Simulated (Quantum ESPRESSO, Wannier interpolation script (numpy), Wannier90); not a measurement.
# AlFe3: intrinsic Hall effects, part 3 of 3

How large a transverse current does the Berry curvature of AlFe3 drive, and how does it follow the filling?

Quantum ESPRESSO and Wannier90; PBE, plane waves, spinors with spin–orbit coupling; Wannier interpolation.

So far. Step 2 (SCF on spinors): The run ends ferromagnetic, in the typed pattern.

### Step 9. Berry-phase sums

Level of this step: Wannier interpolation of PBE plane-wave DFT on spinors with spin-orbit coupling, PseudoDojo norm-conserving fully relativistic potentials; rigid bands, intrinsic parts; majority spin along the axis (Wannier interpolation script (numpy)).

The Berry curvature peaks sharply where spin–orbit coupling splits states near the Fermi energy, so the sum is repeated on finer meshes, and a temperature smooths the occupation step.

A script takes Wannier90's subspace and gauge as they are, with no iterations of its own, and reads the exact spin matrices. Pairs of states closer than 0.02 eV are damped in the spin and orbital sums (the key broadening serves the optics alone). Meshes are rounded to multiples of the Wannier mesh, and the results are averaged over the point group, which imposes its zeros and equalities. The key l_leaves_out drops the listed p shells from the orbital operator. Vectors are given as (σ_yz, σ_zx, σ_xy). The axis is that of the majority spin, which the programs print as a positive magnetization (up less down electrons); the magnetic moment of electrons points against their spin, so papers that count along it give the other sign.

berry.in reads:

```
seed = w
model = wannier90
reduce_mesh = true
fermi_energy = 15.84452
temperature = 300
threads = 4
electrons = 27
moments = 0.000 0.000 -0.098  0.000 0.000 2.469  0.000 -0.000 2.144  0.000 -0.000 2.144
meshes = 20 20 20  40 40 40  64 64 64
outer_window = 6.01 59.04
frozen_window = 6.01 18.84
l_leaves_out = 4 7 10  # p shells of the metals
broadening = 0.05
plane = -0.5 -0.5 -0.0  1 0 0  0 1 0
plane_points = 61
node_window = 0.2
node_mesh = 10
```

Run with:

```console
> python berry.py berry.in
```

Log:

```text
Wannier interpolation of Berry-phase quantities

 bands 126, functions 62, k-points 64 (4 4 4), neighbours 8
 states in the outer window: 113 to 124; frozen: 32 to 38
 subspace: Omega_I = 38.8020 A^2 [...]; least singular value of the projections 2.64e-01; [...]; share on the trial orbitals 0.9756
 total spread 70.6003 A^2
   n      centre (A)                     spread (A^2)
   1    0.0000    0.0000    0.0000     1.2827
   2    0.0000    0.0000    0.0000     1.2710
   3    0.0000    0.0000    0.0000     1.3162
   4    0.0000    0.0000    0.0000     1.2883
   5    0.0000    0.0000    0.0000     1.3162
   6    0.0000    0.0000    0.0000     1.2883
[...]
sums are averaged over 16 operations of the point group (8 with time reversal)
 Fermi level of the model for 27 electrons at 300 K: 15.8154 eV (-29 meV from the typed one)
 model ready after 12 s

 anomalous Hall conductivity at the Fermi level (S/cm)
   mesh            T = 0: yz          zx          xy    |  T: yz          zx          xy       seconds   points summed
   20   20   20          0.0         0.0      -905.5  |         0.0         0.0      -623.3      16.0      8000
   40   40   40          0.0         0.0      -862.7  |         0.0         0.0      -633.3      14.2      6528
   64   64   64          0.0         0.0      -728.0  |         0.0         0.0      -593.2      52.3     22336
 mesh 20 20 20: spin Hall z:xy x:yz y:zx    -180.6      44.5     108.8; orbital    1730.5    1753.1    1750.4; Nernst   0.000   0.000  -3.555
 mesh 40 40 40: spin Hall z:xy x:yz y:zx    -185.4      72.1     118.9; orbital    1730.9    1752.5    1747.9; Nernst   0.000   0.000  -4.198
 mesh 64 64 64: spin Hall z:xy x:yz y:zx    -181.0      43.0     112.9; orbital    1730.3    1754.4    1753.2; Nernst   0.000   0.000  -3.849
 largest part removed by the averaging on the shifted mesh 20 20 20 (noise of model and mesh): ahc 80, shc 48, ohc 42

 at the Fermi level, T = 300 K: states below 27.000, density of states 4.127 /eV a cell
 anomalous Nernst conductivity yz zx xy (A/(m K)):     0.000     0.000    -3.849
 plasma energies xx yy zz (eV):    4.568    4.568    4.566
 spin moment of the model (muB):    0.000    0.000    6.405
 orbital moment about the atoms (muB):   0.0000   0.0000   0.2346
 spin Hall conductivity ((hbar/e) S/cm); rows current, columns field
   x         0.0        0.0        0.0
             0.0        0.0       43.0
             0.0     -112.9        0.0
   y         0.0        0.0      -43.0
             0.0        0.0        0.0
           112.9        0.0        0.0
   z         0.0     -181.0        0.0
           181.0        0.0        0.0
             0.0        0.0        0.0
 orbital (atom-centred) Hall conductivity ((hbar/e) S/cm); rows current, columns field
   x         0.0        0.0        0.0
             0.0        0.0     1754.4
             0.0    -1753.2        0.0
   y         0.0        0.0    -1754.4
             0.0        0.0        0.0
          1753.2        0.0        0.0
   z         0.0     1730.3        0.0
         -1730.3        0.0        0.0
             0.0        0.0        0.0
[...]
curvature map on 61 x 61 points: largest |Omega| x y z (A^2)      377.0      377.0      839.4

 touching points of neighbouring bands within 0.2 eV: 40 found (19 s; the search isn't exhaustive)
    k (fractional)              lower band  E-EF (eV)  Chern number
  -0.0096   0.3297   0.3201       26       0.104 line or unresolved
   0.3297  -0.0096   0.3202       26       0.103 line or unresolved
  -0.2892   0.3125   0.0233       26      -0.187 line or unresolved
   0.3125  -0.2892   0.0233       26      -0.187 line or unresolved
  -0.3824   0.0224  -0.3600       26       0.023 line or unresolved
   0.0224  -0.3824  -0.3600       26       0.023 line or unresolved
  -0.3228   0.2803   0.0000       27      -0.183 line or unresolved
   0.2803  -0.3228   0.0000       27      -0.183 line or unresolved
   0.2662   0.2662  -0.4055       26      -0.186 line or unresolved
   0.4312  -0.1594   0.0000       27      -0.144 line or unresolved
  -0.1594   0.4312   0.0000       27      -0.144 line or unresolved
   0.0102   0.4258   0.4156       28       0.028 line or unresolved
   0.4258   0.0102   0.4156       28       0.028 line or unresolved
  -0.4828   0.3159  -0.1669       28      -0.182 line or unresolved
   0.3159  -0.4828  -0.1669       28      -0.182 line or unresolved
   0.4410   0.1967   0.0000       27      -0.049 line or unresolved
   0.1967   0.4410   0.0000       27      -0.049 line or unresolved
   0.4048   0.4229   0.0000       28       0.047 line or unresolved
   0.3910   0.0272   0.4182       26       0.013 line or unresolved
   0.0272   0.3910   0.4182       26       0.013 line or unresolved
   0.0397  -0.4448   0.4098       29      -0.033 line or unresolved
  -0.4448   0.0397   0.4098       29      -0.033 line or unresolved
   0.4329   0.4329   0.2868       26      -0.072 line or unresolved
  -0.4892  -0.3050   0.2058       28      -0.189 line or unresolved
  -0.3050  -0.4892   0.2058       28      -0.189 line or unresolved
   0.4599  -0.4694  -0.0708       29      -0.024 line or unresolved
  -0.4694   0.4599  -0.0708       29      -0.024 line or unresolved
   0.2494  -0.4879  -0.2385       29      -0.131 line or unresolved
  -0.4879   0.2494  -0.2385       29      -0.131 line or unresolved
  -0.2557   0.4838   0.2281       29      -0.125 line or unresolved
   0.4838  -0.2557   0.2281       29      -0.125 line or unresolved
   0.3228   0.3228  -0.3969       27      -0.183 line or unresolved
  -0.1594  -0.1594   0.4095       27      -0.144 line or unresolved
   0.0338  -0.4500   0.1038       28      -0.063 line or unresolved
  -0.4500   0.0338   0.1038       28      -0.063 line or unresolved
   0.2954  -0.3902   0.3144       27      -0.170 line or unresolved
  -0.3902   0.2954   0.3144       27      -0.170 line or unresolved
   0.4286  -0.4131   0.0154       29      -0.044 line or unresolved
  -0.4131   0.4286   0.0154       29      -0.044 line or unresolved
  -0.1967  -0.1967   0.2443       27      -0.049 line or unresolved

 done after 125 s
```

Run time: 2.1 min. Hardware: 4 threads of Intel Xeon 6975P-C (Granite Rapids), shared host; peak memory 0.97 GiB.

Counting electrons on the dense mesh moves the Fermi energy by -29 meV from the typed one; the mesh and smearing of the self-consistent run and the miss of the model all enter. All sums of the script use the moved value.

The model follows the run's bands within 1.5 eV of the Fermi energy to 12 meV r.m.s. and 101 meV at worst, inside the 50 and 400 meV that were set as limits.

On the meshes from coarse to fine the Hall conductivity along the spin axis at 300 K reads -623, -633 and -593 S/cm. The last step changes it by about 7 %.

On the meshes from coarse to fine the spin Hall component z:xy at 300 K reads -181, -185 and -181 (hbar/e) S/cm. The last step changes it by about 2 %, so at the Fermi energy the sum has settled for this model.

T = 300 K, mesh [64, 64, 64]. The anomalous Hall conductivity, xy by shift of the Fermi energy, zero at the neutral filling:

| shift of the Fermi energy (eV) | anomalous Hall conductivity, xy (S/cm) |
| --- | --- |
| -1.50 | -390 |
| -1.40 | -325 |
| -1.35 | 216 |
| -1.25 | -57 |
| -1.20 | -276 |
| -1.10 | -425 |
| -1.00 | -18.5 |
| -0.95 | -91 |
| -0.85 | -377 |
| -0.75 | -760 |
| -0.70 | -904 |
| -0.60 | -1381 |
| -0.55 | -1350 |
| -0.45 | -896 |
| -0.35 | -793 |
| -0.30 | -661 |
| -0.20 | -443 |
| -0.10 | -927 |
| -0.05 | -841 |
| 0.00 | -593 |
| 0.05 | -319 |
| 0.10 | -165 |
| 0.20 | -54.2 |
| 0.30 | -43.1 |
| 0.35 | -31.6 |
| 0.45 | -136 |
| 0.55 | -189 |
| 0.60 | -176 |
| 0.70 | -173 |
| 0.75 | -175 |
| 0.85 | -86.1 |
| 0.95 | -86.9 |
| 1.00 | -93.3 |
| 1.10 | -117 |
| 1.20 | -172 |
| 1.25 | -244 |
| 1.35 | -347 |
| 1.40 | -178 |
| 1.50 | -377 |

T = 300 K, mesh [64, 64, 64]. The spin Hall conductivity, z:xy by shift of the Fermi energy, zero at the neutral filling:

| shift of the Fermi energy (eV) | spin Hall conductivity, z:xy ((hbar/e) S/cm) |
| --- | --- |
| -1.50 | 17 |
| -1.40 | 17.3 |
| -1.35 | 15.9 |
| -1.25 | -214 |
| -1.20 | -89.7 |
| -1.10 | 29.1 |
| -1.00 | -5.7 |
| -0.95 | -31.3 |
| -0.85 | 140 |
| -0.75 | 76.6 |
| -0.70 | 173 |
| -0.60 | 462 |
| -0.55 | 398 |
| -0.45 | -83.5 |
| -0.35 | -214 |
| -0.30 | -150 |
| -0.20 | -90 |
| -0.10 | -361 |
| -0.05 | -304 |
| 0.00 | -181 |
| 0.05 | -96.1 |
| 0.10 | -49.6 |
| 0.20 | -11 |
| 0.30 | -1 |
| 0.35 | 4.9 |
| 0.45 | 9 |
| 0.55 | 10.8 |
| 0.60 | 17.8 |
| 0.70 | 68.6 |
| 0.75 | 79.5 |
| 0.85 | 48.2 |
| 0.95 | 34.4 |
| 1.00 | 42.1 |
| 1.10 | 52.6 |
| 1.20 | 60.4 |
| 1.25 | 69.7 |
| 1.35 | 145 |
| 1.40 | 170 |
| 1.50 | 282 |

Sign(Ω) log10(1 + |Ω|/Å²), Ω along z of the filled states over k along [1.0, 0.0, 0.0] and k along [0.0, 1.0, 0.0].

Values, 12 rows by 16 columns, each cell a mean:
```
 0.25  0.28  0.27  0.19  0.33  0.70  0.18  0.09  0.37  0.15  0.20  0.12  0.07  0.42  0.60  0.37
 0.35  0.18  0.28  0.35  0.52  0.49  0.04 -0.08  0.21 -0.47 -0.10  0.34  0.66  0.66  0.82  0.55
 0.17  0.29  0.36  0.28  0.25  0.18  0.13  0.08  0.07  0.08  0.09  0.12  0.16  0.18  0.81  0.10
 0.34  0.64  0.42  0.18  0.09  0.09  0.07  0.06  0.06  0.07  0.09  0.10  0.11  0.12  0.22  0.17
 0.54  0.21  0.32  0.12  0.08  0.06  0.06  0.06  0.06  0.07  0.08  0.08  0.08  0.08 -0.46  0.29
 0.11 -0.18  0.12  0.08  0.06  0.06  0.06  0.06  0.06  0.06  0.06  0.06  0.07  0.09  0.13  0.28
 0.28  0.13  0.09  0.07  0.06  0.06  0.06  0.06  0.06  0.06  0.06  0.06  0.08  0.12 -0.18  0.11
 0.29 -0.46  0.08  0.08  0.08  0.08  0.07  0.06  0.06  0.06  0.06  0.08  0.12  0.32  0.21  0.54
 0.17  0.22  0.12  0.11  0.10  0.09  0.07  0.06  0.06  0.07  0.09  0.09  0.18  0.42  0.64  0.34
 0.10  0.81  0.18  0.16  0.12  0.09  0.08  0.07  0.08  0.13  0.18  0.25  0.28  0.36  0.29  0.17
 0.55  0.82  0.66  0.66  0.34 -0.10 -0.47  0.21 -0.08  0.04  0.49  0.52  0.35  0.28  0.18  0.35
 0.37  0.60  0.42  0.07  0.12  0.20  0.15  0.37  0.09  0.18  0.70  0.33  0.19  0.27  0.28  0.25
```
Columns: k along [1.0, 0.0, 0.0] from -0.5 to 0.5; rows upwards: k along [0.0, 1.0, 0.0] from -0.5 to 0.5.

Touching points found near the Fermi energy:

| k1 | k2 | k3 | lower band of the model | E - EF (eV) | Chern number (0: line or unresolved) |
| --- | --- | --- | --- | --- | --- |
| -0.0096 | 0.3297 | 0.3201 | 26 | 0.104 | 0 |
| 0.3297 | -0.0096 | 0.3202 | 26 | 0.103 | 0 |
| -0.2892 | 0.3125 | 0.0233 | 26 | -0.187 | 0 |
| 0.3125 | -0.2892 | 0.0233 | 26 | -0.187 | 0 |
| -0.3824 | 0.0224 | -0.36 | 26 | 0.023 | 0 |
| 0.0224 | -0.3824 | -0.36 | 26 | 0.023 | 0 |
| -0.3228 | 0.2803 | 0 | 27 | -0.183 | 0 |
| 0.2803 | -0.3228 | 0 | 27 | -0.183 | 0 |
| 0.2662 | 0.2662 | -0.4055 | 26 | -0.186 | 0 |
| 0.4312 | -0.1594 | 0 | 27 | -0.144 | 0 |
| -0.1594 | 0.4312 | 0 | 27 | -0.144 | 0 |
| 0.0102 | 0.4258 | 0.4156 | 28 | 0.028 | 0 |
| 0.4258 | 0.0102 | 0.4156 | 28 | 0.028 | 0 |
| -0.4828 | 0.3159 | -0.1669 | 28 | -0.182 | 0 |
| 0.3159 | -0.4828 | -0.1669 | 28 | -0.182 | 0 |
| 0.441 | 0.1967 | 0 | 27 | -0.049 | 0 |
| 0.1967 | 0.441 | 0 | 27 | -0.049 | 0 |
| 0.4048 | 0.4229 | 0 | 28 | 0.047 | 0 |
| 0.391 | 0.0272 | 0.4182 | 26 | 0.013 | 0 |
| 0.0272 | 0.391 | 0.4182 | 26 | 0.013 | 0 |
| 0.0397 | -0.4448 | 0.4098 | 29 | -0.033 | 0 |
| -0.4448 | 0.0397 | 0.4098 | 29 | -0.033 | 0 |
| 0.4329 | 0.4329 | 0.2868 | 26 | -0.072 | 0 |
| -0.4892 | -0.305 | 0.2058 | 28 | -0.189 | 0 |
| -0.305 | -0.4892 | 0.2058 | 28 | -0.189 | 0 |
| 0.4599 | -0.4694 | -0.0708 | 29 | -0.024 | 0 |
| -0.4694 | 0.4599 | -0.0708 | 29 | -0.024 | 0 |
| 0.2494 | -0.4879 | -0.2385 | 29 | -0.131 | 0 |
| -0.4879 | 0.2494 | -0.2385 | 29 | -0.131 | 0 |
| -0.2557 | 0.4838 | 0.2281 | 29 | -0.125 | 0 |
| 0.4838 | -0.2557 | 0.2281 | 29 | -0.125 | 0 |
| 0.3228 | 0.3228 | -0.3969 | 27 | -0.183 | 0 |
| -0.1594 | -0.1594 | 0.4095 | 27 | -0.144 | 0 |
| 0.0338 | -0.45 | 0.1038 | 28 | -0.063 | 0 |
| -0.45 | 0.0338 | 0.1038 | 28 | -0.063 | 0 |
| 0.2954 | -0.3902 | 0.3144 | 27 | -0.17 | 0 |
| -0.3902 | 0.2954 | 0.3144 | 27 | -0.17 | 0 |
| 0.4286 | -0.4131 | 0.0154 | 29 | -0.044 | 0 |
| -0.4131 | 0.4286 | 0.0154 | 29 | -0.044 | 0 |
| -0.1967 | -0.1967 | 0.2443 | 27 | -0.049 | 0 |

### Step 10. Spin Hall conductivity by postw90

postw90 gives one component by its own formula, as a check of size and sign.

w.win reads:

```
(the same file with)
berry = true
berry_task = shc
shc_method = qiao
berry_kmesh = 12 12 12
shc_alpha = 1
shc_beta = 2
shc_gamma = 3
kubo_adpt_smr = false
kubo_smr_fixed_en_width = 0.05
fermi_energy_min = 14.8445
fermi_energy_max = 16.8445
fermi_energy_step = 0.1
```

Run with:

```console
> OMP_NUM_THREADS=1 mpirun -n 4 postw90.x w > shc.out
```

Log:

```text
[excerpt: banners, tables of k-points and intermediate centres left out]
                                    SYSTEM
                                    ------
                              Lattice Vectors (Ang)
                    a_1     0.000000   2.887142   2.887142
                    a_2     2.887142   0.000000   2.887142
                    a_3     2.887142   2.887142   0.000000
                   Unit Cell Volume:      48.13207  (Ang^3)
                        Reciprocal-Space Vectors (Ang^-1)
                    b_1    -1.088132   1.088132   1.088132
                    b_2     1.088132  -1.088132   1.088132
                    b_3     1.088132   1.088132  -1.088132
 *----------------------------------------------------------------------------*
 |   Site       Fractional Coordinate          Cartesian Coordinate (Ang)     |
 +----------------------------------------------------------------------------+
 | al   1   0.00000   0.00000   0.00000   |    0.00000   0.00000   0.00000    |
 | fe   1   0.50000   0.50000   0.50000   |    2.88714   2.88714   2.88714    |
 | fe   2   0.25000   0.25000   0.25000   |    1.44357   1.44357   1.44357    |
 | fe   3   0.75000   0.75000   0.75000   |    4.33071   4.33071   4.33071    |
 *----------------------------------------------------------------------------*
 *-------------------------------- POSTW90 -----------------------------------*
 |  Number of Wannier Functions               :                62             |
 |  Number of electrons per state             :                 1             |
 |  Scissor shift applied to conduction bands :             0.000             |
 |  Number of valence bands                   :       not defined             |
 |  Fermi energy     :      21 steps from   14.845 to   16.845 eV             |
[... cut ...]
 | Completeness relation is fully satisfied [Eq. (B1), PRB 56, 12847 (1997)]  |
 +----------------------------------------------------------------------------+
 |                  b_k Vectors (Ang^-1) and Weights (Ang^2)                  |
 |                  ----------------------------------------                  |
 |            No.         b_k(x)      b_k(y)      b_k(z)        w_b           |
 |            ---        --------------------------------     --------        |
 +----------------------------------------------------------------------------+
 |                           b_k Directions (Ang^-1)                          |
 |                           -----------------------                          |
 |            No.           x           y           z                         |
 |            ---        --------------------------------                     |
 +----------------------------------------------------------------------------+
 Reading restart information from file w.chk :
 written on   at 22:10:36 ... done
 Reading overlaps from w.mmn in get_AA_R
 Computed and read Wannier centres different. This can happen for guiding_centres=T
 Reading spin matrices from w.spn in get_SS_R : Created
 Reading spin matrices from w.spn in get_SHC_R : Created
 Reading overlaps from w.mmn in get_SHC_R
 Properties calculated in module  b e r r y
   * Spin Hall Conductivity
     Qiao's SHC (Phys.Rev.B 98.214402)
     Fermi energy scan
 Calculation started
 Interpolation grid: 12 12 12
 Using fixed smearing
       fixed smearing width    0.050 eV
 Output data files related to Spin Hall conductivity:
   * w-shc-fermiscan.dat
 All done: postw90 exiting
```

Hardware: 4 MPI ranks.

T = 0 K, mesh [12, 12, 12]. Table of spin Hall conductivity, z:xy by shift of the Fermi energy, zero at the Fermi energy typed for the model:

| shift of the Fermi energy (eV) | spin Hall conductivity, z:xy ((hbar/e) S/cm) |
| --- | --- |
| -1.000 | -96.5 |
| -0.900 | 99.1 |
| -0.800 | -3.5 |
| -0.700 | 127 |
| -0.600 | 459 |
| -0.500 | -15.3 |
| -0.400 | -75.2 |
| -0.300 | -48.5 |
| -0.200 | -128 |
| -0.100 | -309 |
| 0.000 | -99.6 |
| 0.100 | -20.5 |
| 0.200 | 32.7 |
| 0.300 | 9.8 |
| 0.400 | -8.5 |
| 0.500 | 19.3 |
| 0.600 | 119 |
| 0.700 | 45.5 |
| 0.800 | -26.9 |
| 0.900 | 12 |
| 1.000 | 6.9 |

The scan is centred on the Fermi energy typed for the model. At zero temperature and on this coarse mesh it is a rough check: at zero shift it gives -99.6, and the dense sum at 300 K gave -181 for this component, at a Fermi energy moved by -29 meV. The two also damp close pairs of states differently (0.05 and 0.02 eV), which matters where spin–orbit splittings are that small.

### Step 11. Size in conductance quanta

The volume an atom is 12.03 Å³, and its cube root, d = 2.29 Å, serves as a length scale. One conductance quantum over that length gives (e²/h)/d = 3.874×10⁻⁵ S / 2.29×10⁻⁸ cm = 1692 S/cm. The computed -593 S/cm is -0.35 of that. For a sample with a resistivity of 50 μΩ cm (σ = 2×10⁴ S/cm, a value assumed for the example) the Hall angle would be -593/20000 = -3.0 %.

### Step 12. Outcome

```yaml
state: ferromagnetic
anomalous_hall_conductivity_at_300_k_yz_zx_xy: 0, 0, -593 S/cm
anomalous_nernst_conductivity_at_300_k: 0, 0, -3.9 A/(m K), in doubt
spin_hall_conductivity_z_xy_spin_current_field_at_300_k: -181 (hbar/e) S/cm
wannier_functions: 62, miss along the path 12 meV r.m.s. near the Fermi energy
```

**Reading.** At 300 K the intrinsic Hall conductivity along the spin axis is -593 S/cm. The spin Hall conductivity z:xy is -181 (hbar/e) S/cm. Within ±1.0 eV this spin Hall component is largest in size, about 462, with the Fermi energy shifted by -0.60 eV, and it changes sign in that range; away from zero shift the mesh wasn't checked. In doubt: the Nernst value (not checked against a second model). A shift of the Fermi energy by ±0.1 eV moves the largest component between -927 and -165 S/cm, so doping, disorder or another functional can change it much. The curvature is concentrated in small spots (up to 839 Å² on the map), which is why the sums need dense meshes. In the results only the spin Hall component with the spin along the moments is given; where spin–orbit splittings are small, it also hangs on the damping of close pairs (0.02 eV here). Only the intrinsic part is computed; wherever there are carriers, scattering adds side-jump and skew parts of either sign. The typed magnetic state was kept; it was not shown to be the lowest, and a real sample may order otherwise. The cell comes from a database of computed structures and need not be a phase that has been made.

[Logs and program files are shortened in this print: banners, set-up blocks, solver, clock and traceback lines can be left out without a mark of their own.]

[Logs are printed without paths, hosts, clocks, repeated set-up lines and the standing remarks that a program may print on its own settings, such as how far it seeks lower states.]

[Hosts, paths, dates, database ids (printed as entryN), source tags and the programs' standing remarks are cut or masked in the printed files.]

[Where a cell is said to come from a database of computed structures, the database is the Materials Project.]

[Lattice constants of own cells that a recipe calls measured were typed without a cited source.]

[This study's Quantum ESPRESSO runs used version 7.5.]
